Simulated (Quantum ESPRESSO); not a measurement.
# BN under biaxial strain, [111] free

How do the gap, the valleys and the masses of BN change in a film strained to its substrate, grown along [111]? The cell was relaxed beforehand at this level; its volume lies 1.5 % under that of the starting entry.

Main program and level: Quantum ESPRESSO 7.5; DFT PBEsol, scalar-relativistic, plane waves, GBRV ultrasoft pseudopotentials.

Report form: the programs' logs are mostly left out.

## (1) The structure

The structure is cubic, space group F-43m (No. 216). Conventional cell: a = 3.607 Å, b = 3.607 Å, c = 3.607 Å, α = 90.00°, β = 90.00°, γ = 90.00°. B has 4 N at 1.56 Å nearest. N has 4 B at 1.56 Å nearest. Farther neighbours and most contacts between anions are not listed.

## (2) Ground state

The ground state of the cell from which the strained cells are made.

Input file scf.in:

```
&CONTROL
  calculation = 'scf'
  prefix      = 'x'
  outdir      = './tmp'
  pseudo_dir  = './pseudo'
  tprnfor     = .true.
  tstress     = .true.
/
&SYSTEM
  ibrav       = 0
  nat         = 2
  ntyp        = 2
  ecutwfc     = 45.0
  ecutrho     = 270.0
  occupations = 'fixed'
  nbnd        = 6
/
&ELECTRONS
  conv_thr         = 1.0d-12
  mixing_beta      = 0.7
  electron_maxstep = 100
/
ATOMIC_SPECIES
 B      10.8100  B.upf
 N      14.0070  N.upf
CELL_PARAMETERS angstrom
     0.000000000    1.803680610    1.803680610
     1.803680610    0.000000000    1.803680610
     1.803680610    1.803680610    0.000000000
ATOMIC_POSITIONS crystal
 B      0.000000000   0.000000000   0.000000000
 N      0.250000000   0.250000000   0.250000000
K_POINTS automatic
 8 8 8 0 0 0
```

Started as:

```sh
> OMP_NUM_THREADS=1 mpirun -n 3 pw.x -nk 3 -in scf.in > scf.out
```

Elapsed: 3.3 s, on 3 MPI ranks of Intel Xeon at 2.80GHz (Skylake/Cascade Lake), shared host; peak memory 0.08 GiB; 8.4 s of CPU time.

A gap read on the k-mesh alone can miss the band edges.

Numbers from this step:

```
free energy                  : -362.5658 eV
energy per atom              : -181.2829 eV
volume per atom              : 5.868 Å³
pressure                     : 0.02300 GPa
gap on the ground-state mesh : 4.291 eV
```

At this level the gap is 4.29 eV on the k-mesh of the self-consistent run, which can miss the band edges.

## (3) Cell, strain +0 %

The unstrained member of the series.

scf.in: that of step 2 with these lines changed.

```diff
@@ -14,7 +14,8 @@
   ecutrho     = 270.0
-  occupations = 'fixed'
-  nbnd        = 6
+  occupations = 'smearing'
+  smearing    = 'gaussian'
+  degauss     = 0.001
 /
 &ELECTRONS
-  conv_thr         = 1.0d-12
+  conv_thr         = 1.0d-10
   mixing_beta      = 0.7
@@ -26,5 +27,5 @@
 CELL_PARAMETERS angstrom
-     0.000000000    1.803680610    1.803680610
-     1.803680610    0.000000000    1.803680610
-     1.803680610    1.803680610    0.000000000
+     0.000027717    1.803708327    1.803708327
+     1.803708327    0.000027717    1.803708327
+     1.803708327    1.803708327    0.000027717
 ATOMIC_POSITIONS crystal
```

Run time: 4.2 s. Hardware: 3 MPI ranks; peak memory 0.08 GiB.

The pressure is 0.01 GPa.

The run ends at a pressure of 0.01 GPa.

## (4) Band edges, strain +0 %

The curvature is taken from levels at small steps around each extremum, in 13 directions and at two step lengths.

Input file bands.in:

```
&CONTROL
  verbosity = 'high'
  calculation = 'bands'
  prefix      = 'x'
  outdir      = './tmp'
  pseudo_dir  = './pseudo'
/
&SYSTEM
  nbnd = 12
  ibrav       = 0
  nat         = 2
  ntyp        = 2
  ecutwfc     = 45.0
  ecutrho     = 270.0
  occupations = 'smearing'
  smearing    = 'gaussian'
  degauss     = 0.001
/
&ELECTRONS
  diago_full_acc = .true.
  diago_thr_init = 1.0d-9
  conv_thr         = 1.0d-10
  mixing_beta      = 0.7
  electron_maxstep = 100
/
ATOMIC_SPECIES
 B      10.8100  B.upf
 N      14.0070  N.upf
CELL_PARAMETERS angstrom
     0.000027717    1.803708327    1.803708327
     1.803708327    0.000027717    1.803708327
     1.803708327    1.803708327    0.000027717
ATOMIC_POSITIONS crystal
 B      0.000000000   0.000000000   0.000000000
 N      0.250000000   0.250000000   0.250000000
K_POINTS crystal
 159
   0.000000000 -0.500000000 -0.500000000 1
   0.000000177 -0.488517236 -0.488517236 1
   0.011482764 -0.499999823 -0.488517236 1
   0.011482764 -0.488517236 -0.499999823 1
   0.008119665 -0.491880335 -0.483760920 1
  -0.008119415 -0.491880585 -0.500000000 1
   0.008119665 -0.483760920 -0.491880335 1
  -0.008119415 -0.500000000 -0.491880585 1
      [... 151 more points cut here ...]
```

Started as:

```sh
> OMP_NUM_THREADS=1 mpirun -n 3 pw.x -nk 3 -in bands.in > bands.out
```

The job ended after 6.3 s (3 MPI ranks; peak memory 0.08 GiB).

Principal masses from central differences at 0.008 and 0.03 1/Å; none where several bands meet, where no mass tensor could be fitted or where the gap at the point is too small for a parabola; 0.04 and 0.08 1/Å away from Γ, extrapolated to zero step, since the plane-wave count jumps with k; further search points (duplicates, points on the flank of a listed extremum, points without a mass tensor) are left out. Band extrema:

| band | point | k1 | k2 | k3 | valleys in the zone | degeneracy | E - E_VBM (eV) | direct gap there (eV) | m1 (m_e) | m2 (m_e) | m3 (m_e) | DOS mass of one valley (m_e) | conductivity mass (m_e) | non-parabolicity (1/eV) |
| --- | --- | --- | --- | --- | --- | --- | --- | --- | --- | --- | --- | --- | --- | --- |
| conduction | (0,-0.5,-0.5) | 0 | -0.5 | -0.5 | 3 | 1 | 4.291 | 9.264 | 0.295 | 0.295 | 0.894 | 0.427 | 0.379 | - |
| valence | Γ | 0 | 0 | 0 | 1 | 3 | 0 | 8.799 | - | - | - | - | - | - |

The gap is 4.291 eV.

## (5) Cell, strain -0.5 %

The strain in the plane is imposed. The free axis is adjusted in a few runs until its stress vanishes, with the ions relaxed where symmetry leaves them free; the last run is shown.

Input file relax.in:

```
&CONTROL
  calculation   = 'relax'
  prefix        = 'x'
  outdir        = './tmp'
  pseudo_dir    = './pseudo'
  tprnfor       = .true.
  tstress       = .true.
  forc_conv_thr = 1.5d-04
  etot_conv_thr = 1.0d-06
  nstep         = 40
/
&SYSTEM
  ibrav       = 0
  nat         = 2
  ntyp        = 2
  ecutwfc     = 45.0
  ecutrho     = 270.0
  occupations = 'smearing'
  smearing    = 'gaussian'
  degauss     = 0.001
/
&ELECTRONS
  conv_thr         = 1.0d-10
  mixing_beta      = 0.7
  electron_maxstep = 100
/
&IONS
/
ATOMIC_SPECIES
 B      10.8100  B.upf
 N      14.0070  N.upf
CELL_PARAMETERS angstrom
     0.007031132    1.801693339    1.801693339
     1.801693339    0.007031132    1.801693339
     1.801693339    1.801693339    0.007031132
ATOMIC_POSITIONS crystal
 B      0.000000000   0.000000000   0.000000000
 N      0.250000000   0.250000000   0.250000000
K_POINTS automatic
 8 8 8 0 0 0
```

Started as:

```sh
> OMP_NUM_THREADS=1 mpirun -n 3 pw.x -nk 3 -in relax.in > relax.out
```

Wall time 4.8 s (3 MPI ranks); peak memory 0.2 GiB; 13 s of CPU time.

No atom moved by 0.005 Å in the relaxation.

With a free strain of +0.08 %, built into this cell, the stress on the free axis is gone.

## (6) Band edges, strain -0.5 %

Input file bands.in:

```
&CONTROL
  verbosity = 'high'
  calculation   = 'bands'
  prefix        = 'x'
  outdir        = './tmp'
  pseudo_dir    = './pseudo'
/
&SYSTEM
  nbnd = 12
  ibrav       = 0
  nat         = 2
  ntyp        = 2
  ecutwfc     = 45.0
  ecutrho     = 270.0
  occupations = 'smearing'
  smearing    = 'gaussian'
  degauss     = 0.001
/
&ELECTRONS
  diago_full_acc = .true.
  diago_thr_init = 1.0d-9
  conv_thr         = 1.0d-10
  mixing_beta      = 0.7
  electron_maxstep = 100
/
ATOMIC_SPECIES
 B      10.8100  B.upf
 N      14.0070  N.upf
CELL_PARAMETERS angstrom
     0.007031132    1.801693339    1.801693339
     1.801693339    0.007031132    1.801693339
     1.801693339    1.801693339    0.007031132
ATOMIC_POSITIONS crystal
 B      0.000059304   0.000059304   0.000059304
 N      0.249940696   0.249940696   0.249940696
K_POINTS crystal
 212
   0.000000000  0.500000000  0.500000000 1
   0.000044761  0.511469936  0.511469936 1
   0.011469936  0.500044762  0.511469936 1
   0.011469936  0.511469936  0.500044762 1
   0.008142121  0.508142121  0.516220939 1
  -0.008078818  0.508078818  0.500000000 1
   0.008142121  0.516220939  0.508142121 1
  -0.008078818  0.500000000  0.508078818 1
      [... 204 more points cut here ...]
```

Started as:

```sh
> OMP_NUM_THREADS=1 mpirun -n 3 pw.x -nk 3 -in bands.in > bands.out
```

It took 7.3 s on 3 MPI ranks; peak memory 0.2 GiB.

Principal masses from central differences at 0.008 and 0.03 1/Å; none where several bands meet, where no mass tensor could be fitted or where the gap at the point is too small for a parabola; 0.04 and 0.08 1/Å away from Γ, extrapolated to zero step, since the plane-wave count jumps with k; further search points (duplicates, points on the flank of a listed extremum, points without a mass tensor) are left out. Band extrema:

| band | point | k1 | k2 | k3 | valleys in the zone | degeneracy | E - E_VBM (eV) | direct gap there (eV) | m1 (m_e) | m2 (m_e) | m3 (m_e) | DOS mass of one valley (m_e) | conductivity mass (m_e) | non-parabolicity (1/eV) |
| --- | --- | --- | --- | --- | --- | --- | --- | --- | --- | --- | --- | --- | --- | --- |
| conduction | (0,0.5,0.5) | 0 | 0.5 | 0.5 | 3 | 1 | 4.288 | 9.279 | 0.288 | 0.299 | 0.884 | 0.424 | 0.378 | - |
| valence | Γ | 0 | 0 | 0 | 1 | 2 | 0 | 8.72 | - | - | - | - | - | - |

The gap is 4.288 eV, -4 meV against the first member of the series.

## (7) Cell, strain +0.5 %

relax.in: that of step 5 with these lines changed.

```diff
@@ -32,5 +32,5 @@
 CELL_PARAMETERS angstrom
-     0.007031132    1.801693339    1.801693339
-     1.801693339    0.007031132    1.801693339
-     1.801693339    1.801693339    0.007031132
+    -0.006966058    1.805732955    1.805732955
+     1.805732955   -0.006966058    1.805732955
+     1.805732955    1.805732955   -0.006966058
 ATOMIC_POSITIONS crystal
```

Started as:

```sh
> OMP_NUM_THREADS=1 mpirun -n 3 pw.x -nk 3 -in relax.in > relax.out
```

Elapsed: 5.4 s, on 3 MPI ranks; peak memory 0.2 GiB; 15 s of CPU time.

No atom moved by 0.005 Å in the relaxation.

With a free strain of -0.08 %, built into this cell, the stress on the free axis is gone.

## (8) Band edges, strain +0.5 %

Input file bands.in:

```
&CONTROL
  verbosity = 'high'
  calculation   = 'bands'
  prefix        = 'x'
  outdir        = './tmp'
  pseudo_dir    = './pseudo'
/
&SYSTEM
  nbnd = 12
  ibrav       = 0
  nat         = 2
  ntyp        = 2
  ecutwfc     = 45.0
  ecutrho     = 270.0
  occupations = 'smearing'
  smearing    = 'gaussian'
  degauss     = 0.001
/
&ELECTRONS
  diago_full_acc = .true.
  diago_thr_init = 1.0d-9
  conv_thr         = 1.0d-10
  mixing_beta      = 0.7
  electron_maxstep = 100
/
ATOMIC_SPECIES
 B      10.8100  B.upf
 N      14.0070  N.upf
CELL_PARAMETERS angstrom
    -0.006966058    1.805732955    1.805732955
     1.805732955   -0.006966058    1.805732955
     1.805732955    1.805732955   -0.006966058
ATOMIC_POSITIONS crystal
 B     -0.000049551  -0.000049551  -0.000049551
 N      0.250049551   0.250049551   0.250049551
K_POINTS crystal
 212
   0.000000000  0.500000000  0.500000000 1
  -0.000044347  0.511495653  0.511495653 1
   0.011495653  0.499955653  0.511495653 1
   0.011495653  0.511495653  0.499955653 1
   0.008097296  0.508097296  0.516257308 1
  -0.008160013  0.508160012  0.500000000 1
   0.008097296  0.516257308  0.508097296 1
  -0.008160013  0.500000000  0.508160012 1
      [... 204 more points cut here ...]
```

Started as:

```sh
> OMP_NUM_THREADS=1 mpirun -n 3 pw.x -nk 3 -in bands.in > bands.out
```

Run time: 8.3 s. Hardware: 3 MPI ranks; peak memory 0.2 GiB.

Principal masses from central differences at 0.008 and 0.03 1/Å; none where several bands meet, where no mass tensor could be fitted or where the gap at the point is too small for a parabola; 0.04 and 0.08 1/Å away from Γ, extrapolated to zero step, since the plane-wave count jumps with k; further search points (duplicates, points on the flank of a listed extremum, points without a mass tensor) are left out; none for the valence maximum, since another band lies close below it and the curvature changes within a few kT or between the two step lengths. Band extrema:

| band | point | k1 | k2 | k3 | valleys in the zone | degeneracy | E - E_VBM (eV) | direct gap there (eV) | m1 (m_e) | m2 (m_e) | m3 (m_e) | DOS mass of one valley (m_e) | conductivity mass (m_e) | non-parabolicity (1/eV) |
| --- | --- | --- | --- | --- | --- | --- | --- | --- | --- | --- | --- | --- | --- | --- |
| conduction | (0,0.5,0.5) | 0 | 0.5 | 0.5 | 3 | 1 | 4.26 | 9.17 | 0.289 | 0.3 | 0.888 | 0.425 | 0.379 | - |
| valence | Γ | 0 | 0 | 0 | 1 | 1 | 0 | 8.686 | - | - | - | - | - | - |

The gap is 4.260 eV, -32 meV against the first member of the series.

## (9) Cell, strain -1 %

relax.in: that of step 7 with these lines changed.

```diff
@@ -32,5 +32,5 @@
 CELL_PARAMETERS angstrom
-    -0.006966058    1.805732955    1.805732955
-     1.805732955   -0.006966058    1.805732955
-     1.805732955    1.805732955   -0.006966058
+     0.014041778    1.799685582    1.799685582
+     1.799685582    0.014041778    1.799685582
+     1.799685582    1.799685582    0.014041778
 ATOMIC_POSITIONS crystal
```

Started as:

```sh
> OMP_NUM_THREADS=1 mpirun -n 3 pw.x -nk 3 -in relax.in > relax.out
```

Wall time 5.9 s (3 MPI ranks); peak memory 0.2 GiB; 17 s of CPU time.

Hardly anything moved in the relaxation; the energy changed by under 0.2 meV an atom.

With a free strain of +0.17 %, built into this cell, the stress on the free axis is gone.

## (10) Band edges, strain -1 %

Input file bands.in:

```
&CONTROL
  verbosity = 'high'
  calculation   = 'bands'
  prefix        = 'x'
  outdir        = './tmp'
  pseudo_dir    = './pseudo'
/
&SYSTEM
  nbnd = 12
  ibrav       = 0
  nat         = 2
  ntyp        = 2
  ecutwfc     = 45.0
  ecutrho     = 270.0
  occupations = 'smearing'
  smearing    = 'gaussian'
  degauss     = 0.001
/
&ELECTRONS
  diago_full_acc = .true.
  diago_thr_init = 1.0d-9
  conv_thr         = 1.0d-10
  mixing_beta      = 0.7
  electron_maxstep = 100
/
ATOMIC_SPECIES
 B      10.8100  B.upf
 N      14.0070  N.upf
CELL_PARAMETERS angstrom
     0.014041778    1.799685582    1.799685582
     1.799685582    0.014041778    1.799685582
     1.799685582    1.799685582    0.014041778
ATOMIC_POSITIONS crystal
 B      0.000125867   0.000125867   0.000125867
 N      0.249874134   0.249874134   0.249874134
K_POINTS crystal
 212
   0.000000000  0.500000000  0.500000000 1
   0.000089393  0.511457154  0.511457154 1
   0.011457154  0.500089393  0.511457154 1
   0.011457154  0.511457154  0.500089393 1
   0.008164642  0.508164642  0.516202863 1
  -0.008038221  0.508038221  0.500000000 1
   0.008164642  0.516202863  0.508164642 1
  -0.008038221  0.500000000  0.508038221 1
      [... 204 more points cut here ...]
```

Started as:

```sh
> OMP_NUM_THREADS=1 mpirun -n 3 pw.x -nk 3 -in bands.in > bands.out
```

The job ended after 7.7 s (3 MPI ranks; peak memory 0.2 GiB; 22 s of CPU time).

Principal masses from central differences at 0.008 and 0.03 1/Å; none where several bands meet, where no mass tensor could be fitted or where the gap at the point is too small for a parabola; 0.04 and 0.08 1/Å away from Γ, extrapolated to zero step, since the plane-wave count jumps with k; further search points (duplicates, points on the flank of a listed extremum, points without a mass tensor) are left out. Band extrema:

| band | point | k1 | k2 | k3 | valleys in the zone | degeneracy | E - E_VBM (eV) | direct gap there (eV) | m1 (m_e) | m2 (m_e) | m3 (m_e) | DOS mass of one valley (m_e) | conductivity mass (m_e) | non-parabolicity (1/eV) |
| --- | --- | --- | --- | --- | --- | --- | --- | --- | --- | --- | --- | --- | --- | --- |
| conduction | (0,0.5,0.5) | 0 | 0.5 | 0.5 | 3 | 1 | 4.28 | 9.292 | 0.282 | 0.305 | 0.88 | 0.423 | 0.377 | - |
| valence | Γ | 0 | 0 | 0 | 1 | 2 | 0 | 8.622 | - | - | - | - | - | - |

The gap is 4.280 eV, -11 meV against the first member of the series.

## (11) Cell, strain +1 %

relax.in: that of step 9 with these lines changed.

```diff
@@ -32,5 +32,5 @@
 CELL_PARAMETERS angstrom
-     0.014041778    1.799685582    1.799685582
-     1.799685582    0.014041778    1.799685582
-     1.799685582    1.799685582    0.014041778
+    -0.013955013    1.807762403    1.807762403
+     1.807762403   -0.013955013    1.807762403
+     1.807762403    1.807762403   -0.013955013
 ATOMIC_POSITIONS crystal
```

Started as:

```sh
> OMP_NUM_THREADS=1 mpirun -n 3 pw.x -nk 3 -in relax.in > relax.out
```

Wall time 5.8 s (3 MPI ranks); peak memory 0.2 GiB; 17 s of CPU time.

With a free strain of -0.16 %, built into this cell, the stress on the free axis is gone.

## (12) Band edges, strain +1 %

Input file bands.in:

```
&CONTROL
  verbosity = 'high'
  calculation   = 'bands'
  prefix        = 'x'
  outdir        = './tmp'
  pseudo_dir    = './pseudo'
/
&SYSTEM
  nbnd = 12
  ibrav       = 0
  nat         = 2
  ntyp        = 2
  ecutwfc     = 45.0
  ecutrho     = 270.0
  occupations = 'smearing'
  smearing    = 'gaussian'
  degauss     = 0.001
/
&ELECTRONS
  diago_full_acc = .true.
  diago_thr_init = 1.0d-9
  conv_thr         = 1.0d-10
  mixing_beta      = 0.7
  electron_maxstep = 100
/
ATOMIC_SPECIES
 B      10.8100  B.upf
 N      14.0070  N.upf
CELL_PARAMETERS angstrom
    -0.013955013    1.807762403    1.807762403
     1.807762403   -0.013955013    1.807762403
     1.807762403    1.807762403   -0.013955013
ATOMIC_POSITIONS crystal
 B     -0.000089475  -0.000089475  -0.000089475
 N      0.250089475   0.250089475   0.250089475
K_POINTS crystal
 212
   0.000000000  0.500000000  0.500000000 1
  -0.000088840  0.511508573  0.511508573 1
   0.011508573  0.499911160  0.511508573 1
   0.011508573  0.511508573  0.499911160 1
   0.008074970  0.508074970  0.516275580 1
  -0.008200610  0.508200610  0.500000000 1
   0.008074970  0.516275580  0.508074970 1
  -0.008200610  0.500000000  0.508200610 1
      [... 204 more points cut here ...]
```

Started as:

```sh
> OMP_NUM_THREADS=1 mpirun -n 3 pw.x -nk 3 -in bands.in > bands.out
```

The job ended after 8.8 s (3 MPI ranks; peak memory 0.2 GiB; 24 s of CPU time).

Principal masses from central differences at 0.008 and 0.03 1/Å; none where several bands meet, where no mass tensor could be fitted or where the gap at the point is too small for a parabola; 0.04 and 0.08 1/Å away from Γ, extrapolated to zero step, since the plane-wave count jumps with k; further search points (duplicates, points on the flank of a listed extremum, points without a mass tensor) are left out. Band extrema:

| band | point | k1 | k2 | k3 | valleys in the zone | degeneracy | E - E_VBM (eV) | direct gap there (eV) | m1 (m_e) | m2 (m_e) | m3 (m_e) | DOS mass of one valley (m_e) | conductivity mass (m_e) | non-parabolicity (1/eV) |
| --- | --- | --- | --- | --- | --- | --- | --- | --- | --- | --- | --- | --- | --- | --- |
| conduction | (0,0.5,0.5) | 0 | 0.5 | 0.5 | 3 | 1 | 4.23 | 9.075 | 0.285 | 0.307 | 0.895 | 0.427 | 0.38 | - |
| valence | Γ | 0 | 0 | 0 | 1 | 1 | 0 | 8.577 | 0.251 | 1.27 | 1.27 | 0.74 | 0.539 | - |

The gap is 4.230 eV, -62 meV against the first member of the series.

## (13) Cell, strain -1.5 %

relax.in: that of step 11 with these lines changed.

```diff
@@ -32,5 +32,5 @@
 CELL_PARAMETERS angstrom
-    -0.013955013    1.807762403    1.807762403
-     1.807762403   -0.013955013    1.807762403
-     1.807762403    1.807762403   -0.013955013
+     0.021055437    1.797680837    1.797680837
+     1.797680837    0.021055437    1.797680837
+     1.797680837    1.797680837    0.021055437
 ATOMIC_POSITIONS crystal
```

Started as:

```sh
> OMP_NUM_THREADS=1 mpirun -n 3 pw.x -nk 3 -in relax.in > relax.out
```

Wall time 7.2 s (3 MPI ranks); peak memory 0.2 GiB; 19 s of CPU time.

With a free strain of +0.25 %, built into this cell, the stress on the free axis is gone.

[end of part 1 of 2]

[Launcher and loader lines and one remark on files are left out of these logs.]

[Logs are printed without paths, hosts, clocks, repeated set-up lines and the standing remarks that a program may print on its own settings, such as how far it seeks lower states.]

[Hosts, paths, dates, database ids (printed as entryN), source tags and the programs' standing remarks are cut or masked in the printed files.]
